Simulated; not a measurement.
## Carriers in BeSe

Wanted: the gap, valleys, effective masses and constant-relaxation-time transport of BeSe.

Program: an electronic-structure code. Level of theory: DFT LDA, scalar-relativistic, plane waves, norm-conserving pseudopotentials. Results are calculated unless marked as measured.

The database entry behind the starting cell differs from later determinations by our own check (about 1.3 % short), so it need not match the best structure at ambient conditions.

### 1. The structure

It takes space group F-43m (No. 216, cubic). The conventional cell has a = 5.070 Å, b = 5.070 Å, c = 5.070 Å, α = 90.00°, β = 90.00°, γ = 90.00°. Nearest to Be lie 4 Se at 2.20 Å. Se has 4 Be at 2.20 Å nearest. Farther neighbours and most contacts between anions are not listed.

### 2. A first look on a coarse mesh

A cheap first run: it tells metal from semiconductor and sets the mesh and the occupations of what follows.

input.yaml reads:

```yaml
crystal:
  lattice:
    - [0.0, 2.535, 2.535]
    - [2.535, 0.0, 2.535]
    - [2.535, 2.535, 0.0]
  atoms:
    - { symbol: Be, position: [0.0, 0.0, 0.0] }
    - { symbol: Se, position: [0.75, 0.75, 0.75] }
kpoints:
  mp_grid: { grid: [6, 6, 6] }
hamiltonian:
  xc: lda
  pseudopotentials: { kind: nc }
scf:
  occupations: { method: gaussian, width: 0.1 }
output:
  forces: true
  stress: true
  eigenvalues: true
```

Started as:

```sh
$ dft run input.yaml --threads 4 --pin off --max-ram 9216MiB --backend cpu --events-out ev --progress --plain --runs-dir out
```

Numbers of over 12 decimals in the logs are rounded to 6 here.

The log of the run:

```text
Engine: dft, x86_64-unknown-linux-gnu
Pseudopotentials: kind: nc
Pseudopotential: Be, nc, valence charge 4, recommended cutoff 1197.300995 eV (normal), Be.nc.paw (PseudoDojo's, or run here from an input of PseudoDojo's)
Pseudopotential: Se, nc, valence charge 16, recommended cutoff 1170.089609 eV (normal), Se.nc.paw (PseudoDojo's, or run here from an input of PseudoDojo's)
Functional definition: SPW92
  exchange = slater_x
  correlation = pw_c
Crystal: 2 atoms, lattice volume = 32.581 Å³
Basis set: ecut = 1197.300995 eV, 3119 PW (Γ)
Bands: 14, of which v1, the nominal top of the filled ones, is band 10 counted from 1 (9 counted from 0)
Symmetry: 24 space group operations
Space group: F-43m (ITA 216), of the structure as read, at distance tolerance 3.2e-5 Å
k-points: 16 of 216 (time reversal used)
Non-local potential: Be, projectors of the file, l = 0: 2, l = 1: 2
Non-local potential: Se, projectors of the file, l = 0: 2, l = 1: 2, l = 2: 2
Initial density: superposition of atomic densities (chi_scale 0.1, normalization cell, long waves kept (reshape's long-wave potential 0.00 eV rms))
Initial wavefunctions: pseudopotential atomic-orbital guess
Functional: x = slater, c = lda
SCF iter   1: F=—  HF=-3675.835664 eV  |F-HF|=—  |Δ(HF+E_count)|=         —  Δρ=4.87e-2  dr2=8.81e-1  ethr=3.10e-3  ⟨swp⟩=5.6  Hψ=1451  notcnv=0
preconditioner: auto → none  [insulator: Δε(μ)=2.442 eV  Ē_g=12.216 eV  σ=0.100 eV  W_gap=1.00  n_scr=14 (ndim 8)  ℏωp=18.4 eV  f_vac=0.000  D(μ)=0.00/eV (n_scr^D=0)  ε∞_Penn≈3.3]
SCF iter   2: F=—  HF=-3675.513932 eV  |F-HF|=—  |Δ(HF+E_count)|=   3.22e-1  Δρ=1.73e-2  dr2=8.10e-2  ethr=3.10e-3  ⟨swp⟩=3.0  Hψ=471  notcnv=0
SCF iter   3: F=—  HF=-3675.490297 eV  |F-HF|=—  |Δ(HF+E_count)|=   2.36e-2  Δρ=5.05e-3  dr2=3.90e-3  ethr=4.05e-4  ⟨swp⟩=2.2  Hψ=349  notcnv=0
SCF iter   4: F=—  HF=-3675.489751 eV  |F-HF|=—  |Δ(HF+E_count)|=   5.46e-4  Δρ=1.43e-3  dr2=2.05e-4  ethr=1.95e-5  ⟨swp⟩=2.6  Hψ=338  notcnv=0
SCF iter   5: F=—  HF=-3675.489757 eV  |F-HF|=—  |Δ(HF+E_count)|=   6.09e-6  Δρ=6.97e-5  dr2=4.96e-7  ethr=1.02e-6  ⟨swp⟩=1.1  Hψ=225  notcnv=0
SCF iter   6: F=—  HF=-3675.489842 eV  |F-HF|=—  |Δ(HF+E_count)|=   8.55e-5  Δρ=1.42e-5  dr2=2.27e-8  ethr=5.00e-10  ⟨swp⟩=8.5  Hψ=1197  notcnv=0
SCF iter   7: F=-3675.489842 eV  HF=-3675.489842 eV  |F-HF|=5.85e-10  |Δ(HF+E_count)|=   2.26e-9  Δρ=3.51e-6  dr2=8.93e-10  ethr=1.13e-10  ⟨swp⟩=2.1  Hψ=822  notcnv=0
SCF 1 converged in 7 iterations: F = -3675.489842 eV  dr2 = 8.93e-10
SCF converged after 7 iterations
Free energy (F): -3675.489842 eV
Harris-Foulkes:  -3675.489842 eV  (|F-HF|=5.85e-10)
Internal energy: -3675.489842 eV  (E = F + TS)
E sigma→0 (E₀):  -3675.489842 eV
Fermi energy:    9.080663 eV
--- Per-component energies (eV) ---
  E_band       = -551.381592
  E_kinetic    = 2365.019971
  E_local      = -2840.191243  (includes V_loc(G=0)·N_el)
  E_nonlocal   = -1609.292348
  E_hartree    = 1039.119151
  E_xc         = -713.415823
  E_vxc        = -545.156658  (∫ρ·V_xc dr)
  E_ewald      = -1916.729551
  E_smearing   = -0.000000  (= −TS)
  E_closure    = -0.000000  (closes the sum)
  Σ components = -3675.489842   (vs F -3675.489842, Δ=0.00e0)
--- Forces (eV/Å), atoms counted from 1 ---
  atom   1  Be    -0.00000000     0.00000000     0.00000000
  atom   2  Se     0.00000000     0.00000000    -0.00000000
  max |Σ_I F_I| component: 3.33e-16 eV/Å
--- Stress (GPa, compression-positive) ---
        0.655440       0.000000       0.000000
       -0.000000       0.655440       0.000000
       -0.000000       0.000000       0.655440
  P = ⅓ Tr σ = 0.6554 GPa (6.554 kbar)
--- Band table (eV; the first three rows and the last of 16) ---
  k-point 0: bands = [... 6 lower, -6.2372, 7.8868, 7.8868, 7.8868, 12.3726, 12.8429, 12.8429, 12.8429]
  k-point 1: bands = [... 6 lower, -5.9534, 5.7705, 7.5167, 7.5167, 12.4582, 13.4280, 13.4280, 14.9243]
  k-point 2: bands = [... 6 lower, -5.2560, 3.0696, 6.9644, 6.9644, 12.3563, 13.8865, 13.8865, 17.3953]
  k-point 15: bands = [... 6 lower, -4.2765, 3.0204, 4.2566, 4.5061, 12.3720, 13.8118, 16.9010, 17.7123]
```

Run time: 3 s. Hardware: 4 threads of Intel Xeon at 2.50GHz (Skylake/Cascade Lake), shared host; peak memory 0.35 GiB; 5.5 s of CPU time.

Reading the cycles: dr2 is the Hartree energy of the density residual (eV), the measure of convergence; HF is the Harris–Foulkes estimate of the energy, which meets the free energy F at convergence.

A gap read on the k-mesh alone can miss the band edges.

Numbers from this step:

* free energy: -3675.4898 eV
* pressure: 0.6554 GPa
* energy per atom: -1837.7449 eV
* volume per atom: 16.29 Å³/atom
* VBM k: 0, 0, 0
* CBM k: 0, -0.5, -0.5
* gap on the ground-state mesh: 2.388 eV
* direct gap on the ground-state mesh: 4.486 eV

The cell starts near rest (0.7 GPa), and the mesh shows a gap of 2.39 eV.

### 3. Relaxation

Band edges move by tens of meV for each per cent of volume, so cell and ions are relaxed before anything is read from the bands.

input.yaml, the sections that differ from step 2:

```yaml
kpoints:
  mp_grid: { grid: [10, 10, 10] }
scf:
  occupations: { method: gaussian, width: 0.02 }
relax:
  adjacent_minimum: "off"
  f_tol: 0.005
  max_steps: 80
  cell: { stress_tol: 0.05 }
# crystal, hamiltonian, output: as in step 2
```

The log of the run:

```text
[...]
Crystal: 2 atoms, lattice volume = 32.581 Å³
Basis set: ecut = 1197.300995 eV, 3119 PW (Γ)
Bands: 14, of which v1, the nominal top of the filled ones, is band 10 counted from 1 (9 counted from 0)
Symmetry: 24 space group operations
[...]
k-points: 47 of 1000 (time reversal used)
[...]
SCF iter   1: F=—  HF=-3675.840484 eV  |F-HF|=—  |Δ(HF+E_count)|=         —  Δρ=4.87e-2  dr2=8.80e-1  ethr=3.10e-3  ⟨swp⟩=6.2  Hψ=4367  notcnv=0
[...]
SCF iter   7: F=-3675.494763 eV  HF=-3675.494763 eV  |F-HF|=9.38e-10  |Δ(HF+E_count)|=   4.85e-9  Δρ=3.94e-6  dr2=1.32e-9  ethr=1.34e-10  ⟨swp⟩=2.9  Hψ=2395  notcnv=0
SCF 1 converged in 7 iterations: F = -3675.494763 eV  dr2 = 1.32e-9
relax step   1: F+E_penalty+E_count = -3675.49476304 eV  Δ(F+E_penalty+E_count) = +0.000e0 eV  max|allowed force component| = 1.642e-16 eV/Å  Δτ_max = 0.0000 Å  P = +0.608 GPa  Ω = 32.581 Å³  (7 SCF iters, dr2 threshold 1.00e-7 eV, accepted)
Crystal: 2 atoms, lattice volume = 32.759 Å³
[...]
iter 1 solved again at ethr=6.29e-7 eV; its pass at ethr=3.10e-3 eV (dr2=1.26e-4 eV) is discarded
[...]
SCF iter   4: F=-3675.495159 eV  HF=-3675.495159 eV  |F-HF|=1.75e-10  |Δ(HF+E_count)|=   3.72e-8  Δρ=1.09e-5  dr2=1.67e-8  ethr=1.00e-9  ⟨swp⟩=7.0  Hψ=3207  notcnv=0
SCF 2 converged in 4 iterations: F = -3675.495159 eV  dr2 = 1.67e-8
relax step   2: F+E_penalty+E_count = -3675.49515904 eV  Δ(F+E_penalty+E_count) = -3.960e-4 eV  max|allowed force component| = 4.857e-17 eV/Å  Δτ_max = 0.0000 Å  P = +0.140 GPa  Ω = 32.759 Å³  energy of the carried Pulay correction = -1.923e-5 eV  (4 SCF iters, dr2 threshold 2.00e-7 eV, accepted)
Crystal: 2 atoms, lattice volume = 32.813 Å³
[...]
SCF iter   3: F=-3675.495177 eV  HF=-3675.495177 eV  |F-HF|=7.15e-9  |Δ(HF+E_count)|=   2.43e-7  Δρ=1.12e-5  dr2=2.86e-8  ethr=2.43e-10  ⟨swp⟩=4.6  Hψ=3180  notcnv=0
SCF 3 converged in 3 iterations: F = -3675.495177 eV  dr2 = 2.86e-8
relax step   3: F+E_penalty+E_count = -3675.49517686 eV  Δ(F+E_penalty+E_count) = -1.782e-5 eV  max|allowed force component| = 3.816e-17 eV/Å  Δτ_max = 0.0000 Å  P = +0.002 GPa  Ω = 32.813 Å³  energy of the carried Pulay correction = -2.498e-5 eV  (3 SCF iters, dr2 threshold 4.87e-8 eV, accepted)
[...]
SCF iter   1: F=—  HF=-3675.495113 eV  |F-HF|=—  |Δ(HF+E_count)|=         —  Δρ=1.48e-5  dr2=2.97e-8  ethr=2.25e-7  ⟨swp⟩=3.8  Hψ=6450  notcnv=0
eigensolver tolerance schedule: the retry pair's looser diagonalisation over-reported the residual by 1517.94 of it (diagonalisation noise at 0.12 of the residual, at the tolerance the schedule requests for it); recorded, not acted on — ethr = c·dr2/N_el stays at c = 1.0e-1
SCF iter   2: F=—  HF=-3675.495203 eV  |F-HF|=—  |Δ(HF+E_count)|=   8.99e-5  Δρ=6.72e-6  dr2=5.35e-9  ethr=1.48e-10  ⟨swp⟩=2.1  Hψ=1129  notcnv=0
[...]
SCF iter   4: F=-3675.495203 eV  HF=-3675.495203 eV  |F-HF|=1.82e-12  |Δ(HF+E_count)|=  5.64e-11  Δρ=2.15e-7  dr2=4.75e-12  ethr=1.00e-12  ⟨swp⟩=5.7  Hψ=3650  notcnv=0
SCF 4 converged in 4 iterations: F = -3675.495203 eV  dr2 = 4.75e-12
relax step   4: F+E_penalty+E_count = -3675.49520279 eV  Δ(F+E_penalty+E_count) = -2.592e-5 eV  max|allowed force component| = 2.429e-17 eV/Å  Δτ_max = 0.0000 Å  P = +0.004 GPa  Ω = 32.813 Å³  stress off target by 3.82e-3 GPa  SCF on the basis re-selected at this cell (its energy is not comparable with the rows above)  (4 SCF iters)
basis re-selected at this cell: Δ(F+E_penalty+E_count) = -2.592e-5 eV, ΔP = +0.002 GPa vs the last step (what re-selecting the basis moved, of the pressure what is left beyond the Pulay correction that the steps carried, after the strain that the cell walked since its last selection, with what the two solves' SCF thresholds leave and, on support functions, any second-order correction that the steps lacked; it is no m [...]
SCF converged after 4 iterations
Free energy (F): -3675.495203 eV
[...]
Internal energy: -3675.495203 eV  (E = F + TS)
E sigma→0 (E₀):  -3675.495203 eV
Fermi energy:    8.986705 eV
[...]
--- Stress (GPa, compression-positive) ---
        0.003824      -0.000000      -0.000000
       -0.000000       0.003824       0.000000
       -0.000000       0.000000       0.003824
  P = ⅓ Tr σ = 0.0038 GPa (0.038 kbar)
--- Band table (eV; the first three rows and the last of 47) ---
  k-point 0: bands = [... 6 lower, -6.2921, 7.7839, 7.7839, 7.7839, 12.2174, 12.7435, 12.7435, 12.7435]
  k-point 1: bands = [... 6 lower, -6.1887, 6.8263, 7.6335, 7.6335, 12.3459, 12.9905, 12.9905, 13.5985]
  k-point 2: bands = [... 6 lower, -5.8950, 5.0923, 7.2987, 7.2987, 12.3166, 13.4848, 13.4848, 15.3864]
  k-point 46: bands = [... 6 lower, -4.3518, 3.1129, 3.9581, 4.3429, 13.0051, 14.3409, 15.8669, 16.8262]
--- Relaxed structure (3 steps of the walk, 3 accepted, 1 SCFs on fresh bases) ---
  F+E_penalty+E_count = -3675.49520279 eV   max|allowed force component| = 2.429e-17 eV/Å   (the final SCF, on the basis selected at the relaxed cell)
  cell:  # Å, volume = 32.8129 Å³
    - [0, 2.541000, 2.541000]
    - [2.541000, 0, 2.541000]
    - [2.541000, 2.541000, 0]
  atoms:
    - { symbol: Be, position: [0, 0, 0] }
    - { symbol: Se, position: [0.75, 0.75, 0.75] }
```

It took 26 s on 4 threads; peak memory 0.47 GiB; 66 s of CPU time.

Step by step:

| step | energy less that of the first step (eV) | largest force component (eV/Å) | pressure (GPa) | volume (Å³) |
| --- | --- | --- | --- | --- |
| 1 | 0.0000 | 0.0000 | 0.61 | 32.58 |
| 2 | -0.0004 | 0.0000 | 0.14 | 32.76 |
| 3 | -0.0004 | 0.0000 | 0.00 | 32.81 |
| 4* | -0.0004 | 0.0000 | 0.00 | 32.81 |

Relaxation steps marked * repeat the geometry before them on a plane-wave basis chosen anew for their cell, so energy and pressure can jump there.

The run keeps the 24 symmetry operations that it works with, so distortions that break them were not tested.

| conventional cell, symmetrised | before | after | change |
| --- | --- | --- | --- |
| a (Å) | 5.070 | 5.082 | +0.2 % |
| b (Å) | 5.070 | 5.082 | +0.2 % |
| c (Å) | 5.070 | 5.082 | +0.2 % |
| volume (Å³/atom) | 16.29 | 16.41 | +0.7 % |

Final coordinates:

```cif
data_structure
_symmetry_space_group_name_H-M 'P 1'
_symmetry_Int_Tables_number 1
_cell_length_a 3.5935
_cell_length_b 3.5935
_cell_length_c 3.5935
_cell_angle_alpha 60.000
_cell_angle_beta 60.000
_cell_angle_gamma 60.000
_cell_volume 32.81
loop_
_atom_site_label
_atom_site_type_symbol
_atom_site_fract_x
_atom_site_fract_y
_atom_site_fract_z
_atom_site_occupancy
Be1 Be 0.00000 0.00000 0.00000 1
Se2 Se 0.75000 0.75000 0.75000 1
```

This step gave:

- free energy: -3675.4952 eV
- pressure: 0.003824 GPa
- energy per atom: -1837.7476 eV
- volume per atom: 16.41 Å³/atom
- gap on the ground-state mesh: 2.406 eV
- direct gap on the ground-state mesh: 4.433 eV

The relaxation ends with a pressure of 0.00 GPa.

### 4. Tight relaxation

The runs that follow take small differences, which need a base closer to rest than an ordinary relaxation gives.

input.yaml, the sections that differ from step 3:

```yaml
crystal:
  lattice:
    - [0.0, 2.5410002865, 2.5410002865]
    - [2.5410002865, 0.0, 2.5410002865]
    - [2.5410002865, 2.5410002865, 0.0]
  atoms:
    - { symbol: Be, position: [0.0, 0.0, 0.0] }
    - { symbol: Se, position: [0.75, 0.75, 0.75] }
scf:
  occupations: { method: fixed }
relax:
  adjacent_minimum: "off"
  f_tol: 0.001
  max_steps: 60
  cell: { stress_tol: 0.01 }
# kpoints, hamiltonian, output: as in step 3
```

The log of the run:

```text
[...]
Crystal: 2 atoms, lattice volume = 32.813 Å³
Basis set: ecut = 1197.300995 eV, 3119 PW (Γ)
Bands: 14, of which v1, the nominal top of the filled ones, is band 10 counted from 1 (9 counted from 0)
Symmetry: 24 space group operations
[...]
k-points: 47 of 1000 (time reversal used)
[...]
k-point 46: bands = [... 6 lower, -4.3518, 3.1129, 3.9581, 4.3429, 13.0051, 14.3409, 15.8669, 16.8262]
--- Relaxed structure (1 steps of the walk, 1 accepted, 1 SCFs on fresh bases) ---
[...]
cell:  # Å, volume = 32.8129 Å³
    - [0.0, 2.5410002865, 2.5410002865]
    - [2.5410002865, 0.0, 2.5410002865]
    - [2.5410002865, 2.5410002865, 0.0]
  atoms:
    - { symbol: Be, position: [0.0, 0.0, 0.0] }
    - { symbol: Se, position: [0.75, 0.75, 0.75] }
[key lines of the parts left out:]
SCF converged after 4 iterations
Free energy (F): -3675.495203 eV
Fermi energy:    7.783894 eV
P = ⅓ Tr σ = 0.0038 GPa (0.038 kbar)
```

It took 12 s on 4 threads; peak memory 0.47 GiB.

Little changed from the start: no atom moved by 0.005 Å and no cell edge by 0.1 %.

This step gave:

* pressure: 0.003828 GPa

### 5. Bands over the whole zone

Transport needs the bands over the whole zone. They are solved at fixed density on 16×16×16 points, with empty bands.

input.yaml, the sections that differ from step 4:

```yaml
kpoints:
  mp_grid: { grid: [10, 10, 10] }
  band_path:
    path:
      - [[0.0, 0.0, 0.0], [-0.5, -0.5, 0.0], [-0.375, -0.375, 0.25]]
      - [[-0.375, 0.0, 0.375], [0.0, 0.0, 0.0], [0.0, 0.0, 0.5], [-0.5, -0.25, 0.25], [-0.5, -0.5, 0.0]]
    npoints: 8
scf:
  occupations: { method: gaussian, width: 0.01 }
  n_extra_bands: 8
output:
  eigenvalues: true
  boltztrap: { nscf_kmesh: [16, 16, 16] }
checkpoint:
  read: start.run
  write: ck
  compress: false
  write_wavefunctions: false
  write_every: 100000
# crystal, hamiltonian: as in step 4
# relax: removed
```

The log of the run:

```text
[...]
Crystal: 2 atoms, lattice volume = 32.813 Å³
Basis set: ecut = 1197.300995 eV, 3119 PW (Γ)
Bands: 18, of which v1, the nominal top of the filled ones, is band 10 counted from 1 (9 counted from 0)
Symmetry: 24 space group operations
[...]
k-points: 47 of 1000 (time reversal used)
[...]
SCF iter   2: F=-3675.495203 eV  HF=-3675.495203 eV  |F-HF|=2.96e-11  |Δ(HF+E_count)|=   1.02e-8  Δρ=5.60e-7  dr2=4.08e-11  ethr=1.00e-12  ⟨swp⟩=6.4  Hψ=3267  notcnv=0
SCF 1 converged in 2 iterations: F = -3675.495203 eV  dr2 = 4.08e-11
NSCF: frozen V_eff on 50 k-points
[...]
SCF converged after 2 iterations
Free energy (F): -3675.495203 eV
[...]
Internal energy: -3675.495203 eV  (E = F + TS)
E sigma→0 (E₀):  -3675.495203 eV
Fermi energy:    8.986704 eV
[...]
--- Band table (eV; the first three rows and the last of 47) ---
  k-point 0: bands = [... 6 lower, -6.2921, 7.7839, 7.7839, 7.7839, 12.2174, 12.7435, 12.7435, 12.7435, ... 4 higher]
  k-point 1: bands = [... 6 lower, -6.1887, 6.8263, 7.6335, 7.6335, 12.3459, 12.9905, 12.9905, 13.5985, ... 4 higher]
  k-point 2: bands = [... 6 lower, -5.8950, 5.0923, 7.2987, 7.2987, 12.3166, 13.4848, 13.4848, 15.3864, ... 4 higher]
  k-point 46: bands = [... 6 lower, -4.3518, 3.1129, 3.9581, 4.3429, 13.0051, 14.3409, 15.8669, 16.8262, ... 4 higher]
```

Run time: 18 s. Hardware: 4 threads; peak memory 0.47 GiB.

The electronic bands at the labelled points (eV, zero at the Fermi level of the run; v1 is the highest filled band, c1 the lowest empty one):

| point | v3 | v2 | v1 | c1 | c2 | c3 | c4 |
| --- | --- | --- | --- | --- | --- | --- | --- |
| Γ | -1.20 | -1.20 | -1.20 | 3.23 | 3.76 | 3.76 | 3.76 |
| halfway | -4.22 | -2.94 | -2.94 | 2.44 | 4.58 | 6.88 | 6.88 |
| X | -6.45 | -4.00 | -4.00 | 1.20 | 2.95 | 10.68 | 10.68 |
| halfway | -6.33 | -4.56 | -3.88 | 1.72 | 3.60 | 10.01 | 10.11 |
| U | -5.99 | -5.46 | -3.54 | 2.41 | 5.63 | 8.61 | 8.97 |
| jump to K | -5.99 | -5.46 | -3.54 | 2.41 | 5.63 | 8.61 | 8.97 |
| halfway | -4.98 | -3.51 | -1.86 | 4.14 | 4.95 | 5.39 | 6.65 |
| Γ | -1.20 | -1.20 | -1.20 | 3.23 | 3.76 | 3.76 | 3.76 |
| halfway | -4.75 | -1.86 | -1.86 | 3.30 | 4.68 | 4.68 | 7.25 |
| L | -7.15 | -2.33 | -2.33 | 3.19 | 4.72 | 4.72 | 8.70 |
| halfway | -6.63 | -4.18 | -3.18 | 4.19 | 4.55 | 7.24 | 8.56 |
| W | -5.71 | -5.23 | -4.70 | 4.87 | 5.93 | 6.08 | 7.05 |
| halfway | -6.21 | -4.50 | -4.38 | 2.46 | 4.01 | 8.89 | 9.46 |
| X | -6.45 | -4.00 | -4.00 | 1.20 | 2.95 | 10.68 | 10.68 |

The electronic bands as a text plot (rows in eV, shown from -7.2 to 3.8 only):

```
    3.5 |++       +    +    ++     +++++++++      +++       + +
    3.1 |+ +++     ++++    +          ++    ++++++             ++
    2.6 |     ++          +                                  +
    2.2 |       ++       +                                    +
    1.7 |         +    ++                                      +
    1.3 |          ++++                                         +
    0.8 |
    0.3 |
   -0.1 |
   -0.6 |
   -1.0 |*                           ***
   -1.5 | *                      *****  ****
   -1.9 |  **                   *  ***      ***
   -2.4 |  ***                **         **    ******
   -2.8 |     **            **   ****               **
   -3.3 |    *  **         *    *                     *
   -3.7 |         *** *****                *         * *
   -4.2 |     **     **       ** **                   * *    ****
   -4.7 |              **                   *          * *****
   -5.1 |       **       *  **  *                       *****
   -5.6 |                 **  **             **          ***
   -6.0 |         *      *****                          *   **
   -6.5 |          ******                      *      **      ***
   -6.9 |                                       ******
         Γ           X  U|K            Γ         L        W     X
```

The path shows an indirect gap of 2.41 eV (valence top at Γ, conduction bottom at X). The least direct gap is 4.43 eV.

[end of part 1 of 2]

[Launcher and loader lines and one remark on files are left out of these logs.]

[Logs are printed without paths, hosts, clocks, repeated set-up lines and the standing remarks that a program may print on its own settings, such as how far it seeks lower states.]

[Hosts, paths, dates, database ids (printed as entryN), source tags and the programs' standing remarks are cut or masked in the printed files.]
